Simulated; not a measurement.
## Optical spectrum of KTlSO (model structure), level by level

Aim: to see which settings the spectrum of KTlSO (model structure) depends on, and what each costs. The cell was made here by substitution or stacking, whether or not such a phase is known. It was built so: 1 of the 2 O atoms of the cell replaced by S in the R-3m structure of KTlO2.

Main program and level: unnamed code; DFT, PBE, plane-wave PAW, default files, scalar-relativistic, independent-particle optical response without local fields.

**1. The structure**

It takes space group R3m (No. 160, trigonal). The conventional cell has a = 3.706 Å, b = 3.706 Å, c = 19.645 Å, α = 90.00°, β = 90.00°, γ = 120.00°. Nearest to Tl lie 3 S at 2.50 Å and 3 O at 2.50 Å. K has 3 O at 2.92 Å and 3 S at 2.92 Å nearest. Nearest to S lie 3 Tl at 2.50 Å and 3 K at 2.92 Å. O has 3 Tl at 2.50 Å and 3 K at 2.92 Å nearest. 1 of the 2 O atoms of the cell replaced by S in the R-3m structure of KTlO2. Farther neighbours and most contacts between anions are not listed.

**2. Relaxation**

The structure was built or cut out here, so it is relaxed before any spectrum is computed.

This step: DFT, PBE, plane-wave PAW, default files, scalar-relativistic, relaxation.

Contents of input.yaml:

```yaml
crystal:
  lattice:
    - [1.85303163, 1.06984831, 6.5484663]
    - [-1.85303163, 1.06984831, 6.5484663]
    - [0.0, -2.13969662, 6.5484663]
  atoms:
    - { symbol: Tl, position: [0.0, 0.0, 0.0] }
    - { symbol: K, position: [0.5, 0.5, 0.5] }
    - { symbol: S, position: [0.26791574, 0.26791574, 0.26791574] }
    - { symbol: O, position: [0.73208426, 0.73208426, 0.73208426] }
kpoints:
  mp_grid: { grid: [7, 7, 7] }
scf:
  occupations: { method: fermi_dirac, width: 0.05 }
hamiltonian:
  xc: pbe
  pseudopotentials: { kind: paw }
output:
  forces: true
  stress: true
relax:
  f_tol: 0.02
  max_steps: 50
  cell: {}
```

The run is started by

```sh
$ dft run input.yaml --threads 4 --pin off --max-ram 8192MiB --backend cpu --events-out ev --progress --plain --runs-dir out
```

Numbers of over 12 decimals in the logs are rounded to 6 here.

The program printed:

```text
[...]
cell:  # Å, volume = 84.4514 Å³
    - [1.893520, 1.093224, 6.799490]
    - [-1.893520, 1.093224, 6.799490]
    - [0, -2.186449, 6.799490]
  atoms:
    - { symbol: Tl, position: [0.010111, 0.010111, 0.010111] }
    - { symbol: K, position: [0.485694, 0.485694, 0.485694] }
    - { symbol: S, position: [0.268564, 0.268564, 0.268564] }
    - { symbol: O, position: [0.735631, 0.735631, 0.735631] }
[key lines of the parts left out:]
SCF converged after 6 iterations
Free energy (F): -14451.780449 eV
Fermi energy:    6.621235 eV
P = ⅓ Tr σ = 0.0037 GPa (0.037 kbar)
```

It took 15 s on 4 threads of AMD EPYC 7B13 (Zen 3), shared host; peak memory 0.55 GiB.

The steps of the relaxation:

```
step  energy less that of the first step (eV)  largest force component (eV/Å)  pressure (GPa)  volume (Å³)
   1                                   0.0000                          3.0601            8.32        77.89
   2                                  -0.5749                          0.3583            2.23        81.17
   3                                  -0.6100                          0.2701            0.52        83.54
   4                                  -0.6197                          0.0658           -0.13        84.26
   5                                  -0.6214                          0.0170            0.04        84.09
   6                                  -0.6214                          0.0029            0.01        84.13
  7*                                  -0.6314                          0.0027            0.17        84.13
   8                                  -0.6313                          0.0053            0.03        84.41
   9                                  -0.6313                          0.0003            0.00        84.45
 10*                                  -0.6316                          0.0002            0.00        84.45
```

Relaxation steps marked * repeat the geometry before them on a plane-wave basis chosen anew for their cell, so energy and pressure can jump there.

The run keeps the 6 symmetry operations that it works with, so distortions that break them were not tested.

```
conventional cell, symmetrised  before   after  change
                         a (Å)   3.706   3.787  +2.2 %
                         b (Å)   3.706   3.787  +2.2 %
                         c (Å)  19.645  20.398  +3.8 %
              volume (Å³/atom)   19.47   21.11  +8.4 %
```

The atoms that moved most (Å, as changes of fractional coordinates times the final cell):

```
atom     dx     dy      dz  length
  K2  0.000  0.000  -0.292   0.292
 Tl1  0.000  0.000   0.206   0.206
  O4  0.000  0.000   0.072   0.072
  S3  0.000  0.000   0.013   0.013
```

The relaxed structure:

```xyz
4
Lattice="1.8935 1.0932 6.7995 -1.8935 1.0932 6.7995 0.0000 -2.1864 6.7995" Properties=species:S:1:pos:R:3 pbc="T T T"
Tl    0.0000    0.0000    0.2062
K     0.0000    0.0000    9.9074
S     0.0000    0.0000    5.4783
O     0.0000    0.0000   15.0057
```

The relaxation ends with a largest force component of 2.3e-4 eV/Å and a pressure of 0.00 GPa.

**3. Spectrum**

With the density converged, the vertical transitions are summed over the zone.

This step: DFT, PBE, plane-wave PAW, default files, scalar-relativistic, independent-particle optical response without local fields.

Contents of input.yaml:

```yaml
crystal:
  lattice:
    - [1.8935201094, 1.0932243449, 6.799489704]
    - [-1.8935201094, 1.0932243449, 6.799489704]
    - [0.0, -2.1864486898, 6.799489704]
  atoms:
    - { symbol: Tl, position: [0.0101109654, 0.0101109654, 0.0101109654] }
    - { symbol: K, position: [0.485694366, 0.485694366, 0.485694366] }
    - { symbol: S, position: [0.2685637075, 0.2685637075, 0.2685637075] }
    - { symbol: O, position: [0.735630961, 0.735630961, 0.735630961] }
kpoints:
  mp_grid: { grid: [7, 7, 7] }
scf:
  occupations: { method: gaussian, width: 0.02 }
hamiltonian:
  xc: pbe
  pseudopotentials: { kind: paw }
output:
  optics:
    e_range: [0, 22]
    de: 0.05
    sigma: 0.15
    nscf_kmesh: { grid: [10, 10, 10] }
    bands: { spectra_wanted_up_to: 22 }
```

The program printed:

```text
[...]
Crystal: 4 atoms, lattice volume = 84.451 Å³
Basis set: ecut = 420 eV, 1655 PW (Γ), FFT grids on a1−a3, a2−a3, a3
Bands: 21, of which v1, the nominal top of the filled ones, is band 17 counted from 1 (16 counted from 0)
[...]
k-points: 44 of 343 (time reversal used)
[...]
SCF 1 converged in 11 iterations: F = -14451.780225 eV  dr2 = 1.23e-12
[...]
SCF converged after 11 iterations
Free energy (F): -14451.780225 eV
[...]
Fermi energy:    6.549756 eV
[...]
(head of the table of spectra)
# eps_inf(xx yy zz) = 8.988776 8.988776 6.694050
# eps_inf_bands = all
# eps_inf_summed_bands(xx yy zz) = 8.929914 8.929914 6.634535
# eps_inf_completed(xx yy zz) = 8.988776 8.988776 6.694050
# k_sum = mesh_cells
# eps2_relative_error = 0.0004
# eps_inf_relative_error = 0.0038
# f_sum_n_eff(xx yy zz) = 26.286122 26.286122 26.278234 of n_electrons = 34.000000
# f_sum_n_eff_momentum_only(xx yy zz) = 23.921560 23.921560 23.732718
# n_bands = 62
# n_bands_set_by = photon_energy
# valid_up_to_ev = 30.713947
# evaluated_top_ev = 63.550000
# all_electron_strengths = true
# band_completion = completed
# lanczos_steps = 6
# wanted_up_to_ev = 22.000000
# change_inside_cells = 0.0001 (estimated)
```

The job ended after 64 s (4 threads; peak memory 1.7 GiB).

This step gave:

| Quantity | Value |
| --- | --- |
| electronic dielectric constant ε∞, mean over x, y and z (by symmetry where fewer were run) | 8.224 |
| absorption onset, first axis (α over 10⁴ cm⁻¹, or the direct gap if that lies higher) | 0.3977 eV |
| main peak of Im epsilon, first axis | 4.876 eV |
| centre of weight of the strongest loss peak in the window | 13.34 eV |
| photocurrent from vertical transitions in a film 500 nm thick on a perfect mirror (two passes), AM1.5G, no front reflection, all carriers collected | 61.76 mA/cm² |
| least direct gap on the mesh | 0.2416 eV |
| bands summed | 62 |
| spectra valid up to | 30.71 eV |
| program's estimate of the k-sum error in Im epsilon | 0.04 % |
| electrons in the f-sum | 26.29 |

The Im ε has structure finer than the step of the table below, so its rows give means over 0.5 eV, whole bins alone (the curve runs from 0 to 22 eV). Peaks (eV: height): E ∥ x or y 2.65: 5.96, 3.60: 10.2, 4.90: 11.1, 18.10: 1.90; E ∥ z 2.60: 5.17, 3.40: 5.97, 4.80: 5.10, 6.40: 8.94, 7.95: 10.3.

The Im ε by photon energy; means over each step:

| photon energy (eV) | E ∥ x or y | E ∥ z |
| --- | --- | --- |
| 0.5 | 1.32 | 0.104 |
| 1.0 | 1.06 | 0.422 |
| 1.5 | 1.22 | 1.61 |
| 2.0 | 3.16 | 2.26 |
| 2.5 | 5.06 | 4.16 |
| 3.0 | 4.78 | 3.52 |
| 3.5 | 8.68 | 5.51 |
| 4.0 | 6.01 | 3.29 |
| 4.5 | 6.75 | 3.12 |
| 5.0 | 9.45 | 3.22 |
| 5.5 | 4.42 | 3.92 |
| 6.0 | 4.11 | 5.38 |
| 6.5 | 3.31 | 7.40 |
| 7.0 | 3.97 | 5.28 |
| 7.5 | 3.47 | 4.79 |
| 8.0 | 3.30 | 8.17 |
| 8.5 | 2.85 | 2.44 |
| 9.0 | 1.89 | 1.42 |
| 9.5 | 1.92 | 1.77 |
| 10.0 | 2.08 | 2.13 |
| 10.5 | 1.91 | 2.06 |
| 11.0 | 1.68 | 1.56 |
| 11.5 | 1.38 | 1.32 |
| 12.0 | 1.34 | 1.43 |
| 12.5 | 1.33 | 1.41 |
| 13.0 | 1.05 | 0.960 |
| 13.5 | 0.862 | 0.808 |
| 14.0 | 0.777 | 0.790 |
| 14.5 | 0.764 | 0.828 |
| 15.0 | 0.836 | 0.980 |
| 15.5 | 0.628 | 0.785 |
| 16.0 | 0.713 | 0.645 |
| 16.5 | 0.603 | 0.508 |
| 17.0 | 0.709 | 0.705 |
| 17.5 | 1.16 | 0.907 |
| 18.0 | 1.72 | 1.03 |
| 18.5 | 1.08 | 0.896 |
| 19.0 | 1.00 | 1.01 |
| 19.5 | 0.864 | 1.01 |
| 20.0 | 1.00 | 0.985 |
| 20.5 | 1.01 | 0.845 |
| 21.0 | 0.946 | 0.838 |
| 21.5 | 1.26 | 1.63 |

**4. Sum at the mesh points, 10×10×10**

Without k·p interpolation the sum runs over the mesh points alone, as most programs do it; it is cheaper and noisier.

Changes to input.yaml since step 3:

```diff
@@ -23,2 +23,3 @@
     nscf_kmesh: { grid: [10, 10, 10] }
+    kdotp_interpolation: "off"
     bands: { spectra_wanted_up_to: 22 }
```

The program printed:

```text
[...]
Crystal: 4 atoms, lattice volume = 84.451 Å³
Basis set: ecut = 420 eV, 1655 PW (Γ), FFT grids on a1−a3, a2−a3, a3
Bands: 21, of which v1, the nominal top of the filled ones, is band 17 counted from 1 (16 counted from 0)
[...]
k-points: 44 of 343 (time reversal used)
[...]
SCF 1 converged in 11 iterations: F = -14451.780225 eV  dr2 = 1.23e-12
[...]
SCF converged after 11 iterations
Free energy (F): -14451.780225 eV
[...]
Fermi energy:    6.549756 eV
[...]
(head of the table of spectra)
# eps_inf(xx yy zz) = 11.861164 11.861164 6.628397
# eps_inf_bands = all
# eps_inf_summed_bands(xx yy zz) = 11.802301 11.802301 6.568881
# eps_inf_completed(xx yy zz) = 11.861164 11.861164 6.628397
# k_sum = mesh_points (output.optics.kdotp_interpolation: off)
# eps_inf_relative_error = 0.2484
# f_sum_n_eff(xx yy zz) = 26.299979 26.299979 26.277390 of n_electrons = 34.000000
# f_sum_n_eff_momentum_only(xx yy zz) = 23.938773 23.938773 23.732169
# n_bands = 62
# n_bands_set_by = photon_energy
# valid_up_to_ev = 30.740797
# evaluated_top_ev = 63.500000
# all_electron_strengths = true
# band_completion = completed
# lanczos_steps = 6
# wanted_up_to_ev = 22.000000
```

Run time: 21 s. Hardware: 4 threads; peak memory 0.91 GiB; 79 s of CPU time.

Numbers from this step:

| Property | Result |
| --- | --- |
| electronic dielectric constant ε∞, mean over x, y and z (by symmetry where fewer were run) | 10.12 |
| centre of weight of the strongest loss peak in the window | 13.31 eV |
| spectra valid up to | 30.74 eV |
| electrons in the f-sum | 26.30 |

The sum runs over mesh points 0.19 Å⁻¹ apart with no interpolation, so peaks are partly noise of the mesh and static values carry its error.

The Im ε, E ∥ x or y has structure finer than the step of the table below, so its rows give means over 0.5 eV, whole bins alone (the curve runs from 0 to 22 eV). Peaks (eV: height): base run 2.65: 5.96, 3.60: 10.2, 4.90: 11.1, 18.10: 1.90; sum at the mesh points, 10×10×10 0.30: 4.34, 3.55: 9.18, 4.85: 11.0, 5.45: 6.65.

The runs together, line E ∥ x or y. The Im ε, E ∥ x or y by photon energy; means over each step:

```
photon energy (eV)  base run  sum at the mesh points, 10×10×10
               0.5      1.32                              2.32
               1.0      1.06                              1.26
               1.5      1.22                              1.40
               2.0      3.16                              3.14
               2.5      5.06                              4.72
               3.0      4.78                              5.18
               3.5      8.68                              8.22
               4.0      6.01                              6.22
               4.5      6.75                              7.08
               5.0      9.45                              8.71
               5.5      4.42                              5.29
               6.0      4.11                              3.79
               6.5      3.31                              3.35
               7.0      3.97                              3.93
               7.5      3.47                              3.50
               8.0      3.30                              3.36
               8.5      2.85                              2.78
               9.0      1.89                              1.89
               9.5      1.92                              1.92
              10.0      2.08                              2.09
              10.5      1.91                              1.90
              11.0      1.68                              1.68
              11.5      1.38                              1.38
              12.0      1.34                              1.34
              12.5      1.33                              1.34
              13.0      1.05                              1.03
              13.5     0.862                             0.890
              14.0     0.777                             0.779
              14.5     0.764                             0.753
              15.0     0.836                             0.835
              15.5     0.628                             0.623
              16.0     0.713                             0.727
              16.5     0.603                             0.595
              17.0     0.709                             0.711
              17.5      1.16                              1.16
              18.0      1.72                              1.70
              18.5      1.08                              1.10
              19.0      1.00                             0.984
              19.5     0.864                             0.874
              20.0      1.00                              1.01
              20.5      1.01                             0.990
              21.0     0.946                             0.960
              21.5      1.26                              1.24
```

ε∞ goes from 8.22 to 10.1, the least direct gap stays at 0.242 eV and the centre of weight of the strongest loss peak stays at 13.3 eV, in 33 % of the base run's time.

**5. Norm-conserving files**

The geometry of step 3 again, with the potentials and the cutoff changed.

Another family of potentials for the same physics.

This step: DFT, PBE, plane waves, norm-conserving files, scalar-relativistic, independent-particle optical response without local fields.

Changes to input.yaml since step 4:

```diff
@@ -16,3 +16,3 @@
   xc: pbe
-  pseudopotentials: { kind: paw }
+  pseudopotentials: { kind: nc }
 output:
@@ -23,3 +23,2 @@
     nscf_kmesh: { grid: [10, 10, 10] }
-    kdotp_interpolation: "off"
     bands: { spectra_wanted_up_to: 22 }
```

The cutoff isn't typed and follows the default for these files.

The program printed:

```text
[...]
Crystal: 4 atoms, lattice volume = 84.451 Å³
Basis set: ecut = 1240 eV, 8367 PW (Γ), FFT grids on a1−a3, a2−a3, a3
Bands: 21, of which v1, the nominal top of the filled ones, is band 17 counted from 1 (16 counted from 0)
[...]
k-points: 44 of 343 (time reversal used)
[...]
SCF 1 converged in 10 iterations: F = -3528.379129 eV  dr2 = 1.76e-8
[...]
SCF converged after 10 iterations
Free energy (F): -3528.379129 eV
[...]
Fermi energy:    6.725055 eV
[...]
(head of the table of spectra)
# eps_inf(xx yy zz) = 9.064589 9.064589 6.741259
# eps_inf_bands = all
# eps_inf_summed_bands(xx yy zz) = 9.002543 9.002543 6.678452
# eps_inf_completed(xx yy zz) = 9.064589 9.064589 6.741259
# k_sum = mesh_cells
# eps2_relative_error = 0.0016
# eps_inf_relative_error = 0.0059
# f_sum_n_eff(xx yy zz) = 26.661451 26.661451 26.649988 of n_electrons = 34.000000
# f_sum_n_eff_momentum_only(xx yy zz) = 31.931092 31.931092 31.784349
# n_bands = 62
# n_bands_set_by = photon_energy
# valid_up_to_ev = 30.719313
# evaluated_top_ev = 63.600000
# band_completion = completed
# lanczos_steps = 15
# wanted_up_to_ev = 22.000000
# change_inside_cells = 0.0001 (estimated)
```

It took 2.9 min on 4 threads; peak memory 3.3 GiB.

Read-outs, printed or worked out from the files:

```
electronic dielectric constant ε∞, mean over x, y and z (by symmetry where fewer were run)                                                          : 8.290
absorption onset, first axis (α over 10⁴ cm⁻¹, or the direct gap if that lies higher)                                                               : 0.3956 eV
main peak of Im epsilon, first axis                                                                                                                 : 4.868 eV
centre of weight of the strongest loss peak in the window                                                                                           : 13.32 eV
photocurrent from vertical transitions in a film 500 nm thick on a perfect mirror (two passes), AM1.5G, no front reflection, all carriers collected : 61.86 mA/cm²
least direct gap on the mesh                                                                                                                        : 0.2402 eV
spectra valid up to                                                                                                                                 : 30.72 eV
program's estimate of the k-sum error in Im epsilon                                                                                                 : 0.16 %
electrons in the f-sum                                                                                                                              : 26.66
```

(Part 1 of 2 ends here.)

[Logs are printed without paths, hosts, clocks, repeated set-up lines and the standing remarks that a program may print on its own settings, such as how far it seeks lower states.]

[Hosts, paths, dates, database ids (printed as entryN), source tags and the programs' standing remarks are cut or masked in the printed files.]
